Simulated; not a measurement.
# Bilayer HfBrN: surface electronic structure, part 2 of 3

Aim: the bands that angle-resolved photoemission would see on bilayer HfBrN, and the vacuum level. Spin–orbit coupling is left out of the bands unless a step names it.

DFT, PBEsol, plane-wave PAW, default files, scalar-relativistic.

So far, gap on the k-mesh (eV): step 3 (relaxation) 1.87.

**4. Layer-resolved bands, DOS and potential**

The main run: bands along the zone's path, each state's share in the top and middle regions, the DOS and the planar potential.

input.yaml

```yaml
crystal:
  lattice:
    - [3.5679542674, -3.0e-10, 0.0]
    - [-1.7839771335, 3.0899390353, 0.0]
    - [0.0, 0.0, 31.5883901647]
  atoms:
    - { symbol: Br, position: [0.0, 0.0, 0.7529860474] }
    - { symbol: Hf, position: [0.6666666667, 0.3333333333, 0.6909671524] }
    - { symbol: "N", position: [0.3333333333, 0.6666666667, 0.6773676162] }
    - { symbol: "N", position: [0.6666666667, 0.3333333333, 0.6229456785] }
    - { symbol: Hf, position: [0.3333333333, 0.6666666667, 0.6093540899] }
    - { symbol: Br, position: [0.0, 0.0, 0.5476038194] }
    - { symbol: Br, position: [0.3333333333, 0.6666666667, 0.4523961806] }
    - { symbol: Hf, position: [0.0, 0.0, 0.3906459101] }
    - { symbol: "N", position: [0.6666666667, 0.3333333333, 0.3770543215] }
    - { symbol: "N", position: [0.0, 0.0, 0.3226323838] }
    - { symbol: Hf, position: [0.6666666667, 0.3333333333, 0.3090328476] }
    - { symbol: Br, position: [0.3333333333, 0.6666666667, 0.2470139526] }
kpoints:
  mp_grid: { grid: [12, 12, 1] }
scf:
  occupations: { method: fermi_dirac, width: 0.02 }
  n_extra_bands: 12
hamiltonian:
  xc: pbesol
  pseudopotentials: { kind: paw }
output:
  forces: true
  write_potential: true
  volumetric_format: []
  dos:
    projected: true
    de: 0.05
    e_range: [-30, 12]
    method: { smearing: { sigma: 0.12, scheme: gaussian } }
  eigenstates:
    kpoints:
      - [0.33333333, 0.33333333, 0.0]
      - [0.3125, 0.3125, 0.0]
      - [0.29166667, 0.29166667, 0.0]
      - [0.27083333, 0.27083333, 0.0]
      - [0.25, 0.25, 0.0]
      - [0.22916667, 0.22916667, 0.0]
      # [... 30 more points ...]
      - [0.375, 0.25, 0.0]
      - [0.35416667, 0.29166667, 0.0]
    e_range: [-8.0, 6.0]
    unfold:
      supercell_matrix: [[1, 0, 0], [0, 1, 0], [0, 0, 1]]
      layers:
        axis: 3
        edges: [0.120385, 0.349843, 0.39717, 0.60283, 0.650156, 0.879614]
```

The run is started by

```
$ dft run input.yaml --threads 4 --pin off --max-ram 14336MiB --backend cpu --events-out ev --progress --plain --runs-dir out
```

Numbers of over 12 decimals in the logs are rounded to 6 here.

The log of the run:

```text
[...]
Crystal: 12 atoms, lattice volume = 348.254 Å³
Basis set: ecut = 420 eV, 6711 PW (Γ), exchange–correlation on 48×48×432 points (8 copies of the dense FFT grid, shifted against one another)
Bands: 88, of which v1, the nominal top of the filled ones, is band 76 counted from 1 (75 counted from 0)
Symmetry: 12 space group operations
[...]
k-points: 19 of 144
[...]
SCF iter   1: F=—  HF=-74872.805747 eV  |F-HF|=—  |Δ(HF+E_count)|=         —  Δρ=7.19e-3  dr2=3.43e-1  ethr=1.77e-3  ⟨swp⟩=8.3  Hψ=7194  notcnv=0  defer=1
[...]
SCF iter   9: F=-74872.746927 eV  HF=-74872.746927 eV  |F-HF|=1.59e-9  |Δ(HF+E_count)|=   1.26e-7  Δρ=1.81e-6  dr2=1.19e-8  ethr=6.58e-11  ⟨swp⟩=9.2  Hψ=14809  notcnv=0
SCF 1 converged in 9 iterations: F = -74872.746927 eV  dr2 = 1.19e-8
[...]
NSCF: frozen V_eff on 38 k-points
WARN: The output density's exchange-correlation potential varies sharply where the density is thin. Do not read a vacuum level from v_tot or v_xc, or from such a field of the output density. On a cell that repeats whose density bears no net charge and no dipole along the vacuum's axis use v_es (v_loc + v_h of the components); under efield.dipole_correction with no amplitude use v_es + v_field, which holds any externa [...]
SCF converged after 9 iterations
Free energy (F): -74872.746927 eV
[...]
Internal energy: -74872.746927 eV  (E = F + TS)
E sigma→0 (E₀):  -74872.746927 eV
Fermi energy:    5.454875 eV
[...]
--- Forces (eV/Å), atoms counted from 1 ---
  atom   1  Br    -0.00000000    -0.00000000     0.08680446
  atom   2  Hf     0.00000000     0.00000000     0.05762673
  atom   3  N      0.00000000    -0.00000000     0.00739663
  atom   4  N      0.00000000    -0.00000000     0.00483779
  atom   5  Hf     0.00000000    -0.00000000     0.02067487
  atom   6  Br     0.00000000    -0.00000000    -0.00640264
  atom   7  Br    -0.00000000     0.00000000     0.00640264
  atom   8  Hf     0.00000000     0.00000000    -0.02067487
  atom   9  N     -0.00000000     0.00000000    -0.00483779
  atom  10  N      0.00000000     0.00000000    -0.00739663
  atom  11  Hf     0.00000000    -0.00000000    -0.05762673
  atom  12  Br     0.00000000     0.00000000    -0.08680446
  max |Σ_I F_I| component: 8.33e-17 eV/Å
--- Band table (eV; the first three rows and the last of 19) ---
  k-point 0: bands = [... 72 lower, 3.9237, 3.9237, 4.2078, 4.5222, 7.6195, 7.6195, 7.6236, 7.6236, ... 8 higher]
  k-point 1: bands = [... 72 lower, 3.8111, 3.8716, 4.3559, 4.5081, 7.6712, 7.6845, 7.6912, 7.6913, ... 8 higher]
  k-point 2: bands = [... 72 lower, 3.6218, 3.7037, 4.2108, 4.3236, 7.7519, 7.8199, 7.8294, 7.8435, ... 8 higher]
  k-point 18: bands = [... 72 lower, 2.9175, 3.0032, 4.0061, 4.0061, 6.3877, 6.3877, 7.6118, 7.6118, ... 8 higher]
```

Wall time 38 s (4 threads of Arm Neoverse V1, shared host); peak memory 1.4 GiB.

This step gave:

| Quantity | Value |
| --- | --- |
| free energy | -74872.7469 eV |
| Fermi energy | 5.455 eV |
| gap on the k-mesh | 1.865 eV |
| zero of energy | valence-band maximum |
| share of occupied states in no projected shell | 0.003 of the occupied states in the window |

A(k,E), total over k along the path and E. Zero: valence-band maximum.

Ten even steps from '_' (0.1 eV⁻¹) to '@' (9.3 eV⁻¹), each cell a mean:
```
______::--++======----++##**--..--------====++****--..______
____::--::::--========------======++******++::..__::--..____
----..__::--::----++**##%%####**==::..____..----::____::----
______::..______________________________________..--::______
::----______________________________________________..----::
..________________________________________________________..
____________________________________________________________
____________________________________________________________
________________..::----::::--::..__________________________
----::......------::--**@@##==--------::......____..::------
__....----::..::++**%%@@**%%@@##**======++++********++::..__
**++++++##%%####++++==______::++==++************==------++**
::==**######**++++==::......::--**==++%%@@##********++++==::
##**==----====++==::::::..::::::--**++::::----::::==++==++##
##****==::--==++##++::........==****==--::--++##******%%####
++**##%%%%####++::--##@@@@@@%%==..--**##****++==++++++==++++
************====**######@@%%##%%%%##++**%%##**++++**##%%##**
++==================++++++++++==------::::--------------==++
::--------------::::..________..::----::______________::--::
______________________________________..----::::::----..____
____________________________________________......__________
____________________________________________________________
```
Columns: k along the path (Å⁻¹) from 0 to 2.78; rows upwards: E (eV) from -6.77 to 4.30.

A(k,E), top over k along the path and E. Zero: valence-band maximum.

Values in eV⁻¹, 12 rows by 16 columns, each cell a mean:
```
0.10 0.38 0.88 0.96 1.03 0.89 1.12 0.94 0.75 1.03 1.34 1.15 0.99 0.81 0.32 0.10
0.50 0.35 0.50 0.48 0.62 0.97 1.24 1.14 0.90 0.49 0.16 0.35 0.51 0.43 0.32 0.50
0.49 0.45 0.06 0.03 0.03 0.04 0.05 0.05 0.04 0.03 0.03 0.03 0.03 0.13 0.49 0.49
0.05 0.03 0.02 0.02 0.03 0.04 0.04 0.04 0.03 0.03 0.02 0.02 0.02 0.03 0.04 0.05
0.07 0.05 0.05 0.07 0.27 0.49 0.50 0.51 0.41 0.10 0.05 0.05 0.05 0.05 0.06 0.07
0.55 0.62 0.60 0.66 0.97 1.43 2.04 1.87 1.19 1.05 0.85 0.90 0.98 1.00 0.82 0.56
1.08 1.40 1.78 1.80 1.41 0.93 0.25 0.43 1.23 1.36 1.75 1.67 1.53 1.29 1.08 1.07
1.67 1.04 0.82 1.05 1.15 0.54 0.46 0.46 0.77 1.28 0.70 0.72 0.95 1.13 1.35 1.72
1.51 1.82 1.75 1.40 1.08 1.48 1.62 1.59 1.32 1.19 1.63 1.54 1.38 1.47 1.53 1.45
1.28 1.14 1.05 1.09 1.26 1.40 1.45 1.42 1.32 0.97 0.84 0.93 0.89 0.86 0.99 1.25
0.15 0.27 0.24 0.24 0.18 0.08 0.05 0.06 0.12 0.36 0.50 0.49 0.45 0.48 0.48 0.20
0.02 0.02 0.02 0.02 0.02 0.02 0.02 0.02 0.02 0.02 0.03 0.06 0.10 0.06 0.03 0.02
```
Columns: k along the path (Å⁻¹) from 0 to 2.78; rows upwards: E (eV) from -6.77 to 4.30.

A(k,E), middle over k along the path and E. Zero: valence-band maximum.

Values in eV⁻¹, 12 rows by 16 columns, each cell a mean:
```
0.13 0.39 0.77 0.80 0.91 0.81 1.14 0.90 0.65 0.90 1.09 0.93 0.77 0.65 0.28 0.13
0.35 0.23 0.27 0.38 0.57 0.90 1.12 1.05 0.85 0.45 0.14 0.21 0.29 0.23 0.22 0.35
0.26 0.23 0.04 0.03 0.04 0.05 0.06 0.05 0.04 0.03 0.03 0.02 0.03 0.07 0.25 0.26
0.03 0.02 0.02 0.03 0.03 0.05 0.05 0.05 0.04 0.03 0.02 0.02 0.02 0.02 0.03 0.03
0.04 0.04 0.04 0.07 0.29 0.53 0.56 0.57 0.44 0.12 0.06 0.04 0.04 0.04 0.04 0.04
0.19 0.29 0.47 0.73 1.35 2.47 3.54 3.26 1.95 1.26 0.88 0.63 0.52 0.54 0.40 0.19
0.98 1.43 1.92 2.20 1.92 1.53 0.47 0.77 1.85 1.82 2.14 2.22 2.17 1.53 1.11 0.96
1.83 1.49 1.17 1.30 1.55 0.53 0.47 0.44 0.93 1.61 0.92 0.97 1.24 1.72 1.87 1.86
2.33 2.13 1.97 1.69 0.92 0.98 0.97 1.01 0.88 1.17 1.71 1.30 1.09 1.28 1.66 2.31
1.41 1.34 1.26 0.83 0.84 1.06 1.15 1.11 0.96 0.78 1.03 1.48 1.44 1.39 1.37 1.41
0.20 0.36 0.27 0.32 0.31 0.11 0.06 0.07 0.21 0.38 0.40 0.44 0.45 0.50 0.56 0.26
0.03 0.03 0.03 0.02 0.02 0.02 0.02 0.02 0.02 0.02 0.03 0.06 0.10 0.07 0.04 0.03
```
Columns: k along the path (Å⁻¹) from 0 to 2.78; rows upwards: E (eV) from -6.77 to 4.30.

Peaks of A(k,E) at the labelled points: for each region the eleven nearest the zero at most, each over 6 % of that point's highest, and the highest may be left out; weight and spread sum the levels within three half widths or 0.3 eV, so near peaks share levels. Peaks of the spectral function, the first 40 of 93 rows:

| point | weight on | E (eV) | A (1/eV) | weight near the peak | rms spread of levels (eV) |
| --- | --- | --- | --- | --- | --- |
| K | total | -4.73 | 14.3 | 4 | 0.031 |
| K | total | -4.11 | 9.083 | 2 | 0 |
| K | total | -3.77 | 12.62 | 4 | 0.073 |
| K | total | -3.03 | 13.81 | 4 | 0.037 |
| K | total | -2.51 | 12.69 | 4 | 0.05 |
| K | total | -1.61 | 11.44 | 4 | 0.069 |
| K | total | -0.51 | 8.028 | 2 | 0 |
| K | total | 1.87 | 7.981 | 2 | 0 |
| K | total | 3.09 | 8.053 | 2 | 0 |
| K | top | -4.73 | 3.456 | 0.937 | 0.027 |
| K | top | -4.11 | 2.244 | 0.497 | 0 |
| K | top | -3.77 | 2.96 | 0.995 | 0.075 |
| K | top | -2.99 | 4.375 | 1.1 | 0.023 |
| K | top | -2.57 | 3.545 | 0.961 | 0.035 |
| K | top | -1.61 | 3.447 | 1.01 | 0.051 |
| K | top | -0.51 | 2.005 | 0.5 | 0 |
| K | top | 1.87 | 1.984 | 0.497 | 0 |
| K | top | 3.09 | 2.024 | 0.503 | 0 |
| K | middle | -4.73 | 4.442 | 1.299 | 0.036 |
| K | middle | -3.79 | 6.161 | 1.88 | 0.068 |
| K | middle | -3.07 | 5.34 | 1.309 | 0.005 |
| K | middle | -2.49 | 4.129 | 1.1 | 0.036 |
| K | middle | -1.71 | 1.788 | 0.847 | 0.088 |
| K | middle | -1.53 | 2.069 | 0.847 | 0.088 |
| K | middle | -0.51 | 0.47 | 0.109 | 0 |
| K | middle | 1.87 | 1.04 | 0.258 | 0 |
| K | middle | 3.09 | 1.408 | 0.348 | 0 |
| Γ | total | -4.53 | 5.431 | 2 | 0.145 |
| Γ | total | -4.23 | 20.15 | 6 | 0.08 |
| Γ | total | -3.59 | 18.77 | 5 | 0.027 |
| Γ | total | -2.73 | 4.365 | 1 | 0 |
| Γ | total | -2.15 | 4.233 | 1 | 0 |
| Γ | total | -0.65 | 20.81 | 8 | 0.082 |
| Γ | total | -0.33 | 5.831 | 3 | 0.134 |
| Γ | total | -0.01 | 4.699 | 1 | 0 |
| Γ | total | 3.09 | 16.55 | 6 | 0.126 |
| Γ | total | 3.35 | 9.38 | 6 | 0.126 |
| Γ | total | 4.29 | 19.53 | 6 | 0.053 |
| Γ | top | -4.23 | 5.21 | 1.643 | 0.088 |
| Γ | top | -4.03 | 2.245 | 1.643 | 0.088 |

The DOS has structure finer than the step of the table below, so its rows give means over 1 eV, whole bins alone (the curve runs from -17.1 to 4.11 eV). Peaks (eV: height): total -11.1: 196; Hf 4f -11.1: 196; Br 4p -4.1: 6.82, -3.2: 5.48, -2.0: 8.53; N 2p -5.1: 2.44, -4.1: 6.16, -3.3: 4.76, -0.8: 5.66; Hf 5d -12.8: 2.47, -4.1: 3.93, 3.2: 7.67, 3.8: 5.55.

* holds the states left over by the projection beside any projected weight of its own. Table of DOS by E, zero at the valence-band maximum; means over each step; 7 of 9 lines; values in states/eV/cell:

| E (eV) | total | Hf 4f | Br 4p | N 2p | Hf 5d | N 2s | Hf 6s |
| --- | --- | --- | --- | --- | --- | --- | --- |
| -16 | 0.00189 | 0 | 0 | 0 | 0 | 2.0e-4 | 5.9e-4 |
| -15 | 2.94 | 0.00441 | 0.0265 | 0.0120 | 0.0906 | 0.148 | 0.472 |
| -14 | 6.13 | 0.0440 | 0.0283 | 0.0237 | 0.470 | 0.576 | 0.274 |
| -13 | 6.92 | 0.456 | 0.0116 | 0.0261 | 1.32 | 4.39 | 0.302 |
| -12 | 0.00696 | 5.9e-4 | 1.3e-5 | 7.6e-6 | 0.00147 | 0.00462 | 1.6e-5 |
| -11 | 56.0 | 55.3 | 0.0159 | 0.121 | 0.138 | 0.294 | 0.0405 |
| -10 | 0.00172 | 0.00155 | 0 | 0 | 5.3e-5 | 9.7e-5 | 8.5e-6 |
| -9 | 0 | 0 | 0 | 0 | 0 | 0 | 0 |
| -8 | 0 | 0 | 0 | 0 | 0 | 0 | 0 |
| -7 | 0 | 0 | 0 | 0 | 0 | 0 | 0 |
| -6 | 0.697 | 0.00216 | 0.143 | 0.267 | 0.194 | 8.0e-4 | 0.0785 |
| -5 | 4.37 | 0.0126 | 1.13 | 1.65 | 1.09 | 0.0282 | 0.330 |
| -4 | 12.6 | 0.0226 | 4.68 | 4.27 | 2.85 | 0.108 | 0.298 |
| -3 | 9.00 | 0.0209 | 4.05 | 2.63 | 1.87 | 0.0628 | 0.162 |
| -2 | 11.3 | 0.0320 | 6.62 | 3.01 | 1.35 | 0.0386 | 0.0948 |
| -1 | 8.99 | 0.0275 | 4.00 | 3.85 | 0.918 | 0.0113 | 0.0425 |
| 0 | 1.03 | 0.00317 | 0.362 | 0.569 | 0.0729 | 4.5e-4 | 0.00703 |
| 1 | 0 | 0 | 0 | 0 | 0 | 0 | 0 |
| 2 | 0.780 | 5.5e-4 | 0.0366 | 0.101 | 0.611 | 0.00130 | 0.0130 |
| 3 | 4.23 | 0.00236 | 0.140 | 0.384 | 3.37 | 0.0370 | 0.121 |

This run's widths, added to any smearing of the DOS itself: Gaussian 0.35 eV, Lorentzian 0.1 eV plus 0.05 an eV of depth. Intensity against binding energy, zero at the valence-band maximum; values in % of the maximum within 13 eV:

```csv
binding energy (eV),21.2 eV,40.8 eV,100 eV,1486.7 eV,5950 eV
-1,1.20,1.33,0.206,0.126,0.260
0,8.69,9.75,0.982,0.316,1.04
1,65.4,70.0,6.12,1.81,7.48
2,96.7,96.7,8.01,2.95,12.4
3,64.5,66.4,5.49,2.13,9.22
4,86.9,94.2,7.83,2.74,12.1
5,27.1,30.6,2.90,1.18,4.69
6,5.76,6.74,1.07,0.691,1.45
7,1.35,1.86,0.964,0.851,1.09
8,0.708,1.40,1.54,1.45,1.64
9,0.450,1.75,3.26,3.17,3.38
10,-,4.57,12.2,12.0,12.3
11,-,31.3,99.1,99.1,99.1
12,-,8.13,14.7,14.0,15.1
13,-,20.2,8.73,5.15,10.3
14,-,15.2,7.82,3.38,16.8
15,-,7.74,4.41,1.95,11.0
16,-,1.86,1.26,0.758,2.51
17,-,0.852,0.655,0.455,1.10
```

Maxima picked by a test of local sharpness, so broad peaks and shoulders can be missing; peaks within 0.45 eV of a curve's cut are left out. Valence peaks, by row:

| photon energy (eV) | binding energy (eV) | height (% of the maximum within 13 eV) | main shell | its share (%) |
| --- | --- | --- | --- | --- |
| 21.2 | 3.967 | 87.21 | Br 4p | 51.54 |
| 21.2 | 1.867 | 100 | Br 4p | 72.29 |
| 40.8 | 14.22 | 16.15 | Br 4s | 60.4 |
| 40.8 | 13.02 | 20.22 | N 2s | 46.89 |
| 40.8 | 11.02 | 31.6 | Hf 4f | 87.87 |
| 40.8 | 3.967 | 94.51 | Br 4p | 39.92 |
| 40.8 | 1.867 | 100 | Br 4p | 61.68 |
| 100 | 14.27 | 8.491 | Br 4s | 74.47 |
| 100 | 11.02 | 100 | Hf 4f | 99.25 |
| 100 | 3.967 | 7.854 | N 2p | 44.13 |
| 100 | 1.867 | 8.28 | Br 4p | 58.73 |
| 1487 | 11.02 | 100 | Hf 4f | 99.82 |
| 5950 | 14.32 | 20.58 | Br 4s | 86.99 |
| 5950 | 11.02 | 100 | Hf 4f | 98.97 |
| 5950 | 3.967 | 12.13 | Br 4p | 51.65 |
| 5950 | 1.917 | 12.58 | Br 4p | 75.25 |

The planar mean, electrostatic potential oscillates, so the rows of the table below give means over windows of 2.34 Å about each position, cut where the curve ends. Its maxima inside the range that stand out by 2 % of the span (Å: eV): 8.6: -1.15, 11.1: 0.797, 13.5: -1.21, 15.8: 5.27, 18.1: -1.21, 20.5: 0.797, 23.0: -1.15. Its minima: 7.9: -9.83, 10.1: -14.7, 12.0: -14.6, 14.3: -9.89, 17.3: -9.89, 19.6: -14.6, 21.5: -14.7, 23.7: -9.83.

From the valence-band maximum. Planar mean, electrostatic potential against z; means over each step:

| z (Å) | planar mean, electrostatic potential (eV) |
| --- | --- |
| 1.17 | 6.06 |
| 3.51 | 6.06 |
| 5.85 | 5.52 |
| 8.19 | -5.13 |
| 10.53 | -7.23 |
| 12.87 | -7.86 |
| 15.21 | -0.298 |
| 17.55 | -4.64 |
| 19.89 | -7.16 |
| 22.23 | -7.83 |
| 24.57 | -0.723 |
| 26.91 | 6.04 |
| 29.25 | 6.06 |

Shapes are the site's partial DOS without matrix elements, which overweights lines from ligand s bands. The intensity by emission energy less the core level's binding energy, zero at the valence-band maximum; read off at these points; 7 of 10 lines; values in % of the unpolarised maximum:

```csv
emission energy less the core level's binding energy (eV),Br K-beta valence,"Br K-beta valence, E along x","Br K-beta valence, E along y","Br K-beta valence, E along z",Br L3-N1,Hf L-beta5,N K
-17.0,1.47,1.46,1.46,1.49,13.8,13.3,0.128
-16.0,1.77,1.76,1.76,1.80,32.5,17.9,0.191
-15.0,2.16,2.14,2.14,2.21,80.1,23.6,0.437
-14.0,2.54,2.50,2.50,2.62,91.6,29.0,0.700
-13.0,2.93,2.88,2.88,3.03,41.3,31.6,0.760
-12.0,3.48,3.42,3.42,3.59,17.0,30.5,0.822
-11.0,4.31,4.23,4.23,4.45,8.87,28.2,2.26
-10.0,5.52,5.42,5.42,5.71,5.33,27.3,0.842
-9.0,7.45,7.31,7.31,7.73,3.55,29.4,0.718
-8.0,10.8,10.5,10.5,11.3,2.64,35.3,1.05
-7.0,17.0,16.6,16.6,18.0,2.23,46.5,2.14
-6.0,29.6,28.6,28.6,31.7,2.58,63.6,11.6
-5.0,51.9,49.9,49.9,55.9,3.91,83.5,44.6
-4.0,77.9,76.1,76.1,81.6,4.62,97.7,97.4
-3.0,94.6,93.4,93.4,97.1,3.95,98.6,69.7
-2.5,99.1,98.6,98.6,100,3.24,94.0,62.3
-2.2,100.0,100,100,99.3,2.82,90.1,70.4
-2.0,99.4,101,101,97.0,2.55,87.2,76.5
-1.0,79.3,84.0,84.0,69.9,1.45,69.4,91.2
0.0,46.5,49.7,49.7,40.1,0.896,50.8,23.0
1.0,24.8,26.1,26.1,22.0,0.612,35.7,1.93
```

Window up to 4.1 eV. Shell moments, by row:

| element | shell | occupied states an atom | centre of occupied part (eV) | rms width of occupied part (eV) | centre up to the window's top (eV) | rms width up to the window's top (eV) |
| --- | --- | --- | --- | --- | --- | --- |
| Br | 4s | 1.847 | -13.88 | 2.28 | -13.77 | 2.643 |
| Br | 4p | 5.267 | -2.655 | 1.423 | -2.526 | 1.664 |
| Hf | 6s | 0.5255 | -9.209 | 5.143 | -7.757 | 6.301 |
| Hf | 6p* | 0.2484 | -5.726 | 4.8 | -3.022 | 5.847 |
| Hf | 5d | 2.591 | -5.218 | 4.104 | -1.719 | 5.285 |
| Hf | 4f | 13.99 | -11.03 | 0.4519 | -11.03 | 0.4727 |
| N | 2s | 1.417 | -12.59 | 2.08 | -12.3 | 2.998 |
| N | 2p | 4.105 | -2.86 | 1.771 | -2.543 | 2.205 |

(Continued in part 3 of 3.)

[Logs are printed without paths, hosts, clocks, repeated set-up lines and the standing remarks that a program may print on its own settings, such as how far it seeks lower states.]

[Hosts, paths, dates, database ids (printed as entryN), source tags and the programs' standing remarks are cut or masked in the printed files.]

[Maps of the electrostatic potential energy from the program leave out the sawtooth potential of an applied field or a dipole correction, so their vacuum need not be flat; work functions include it.]
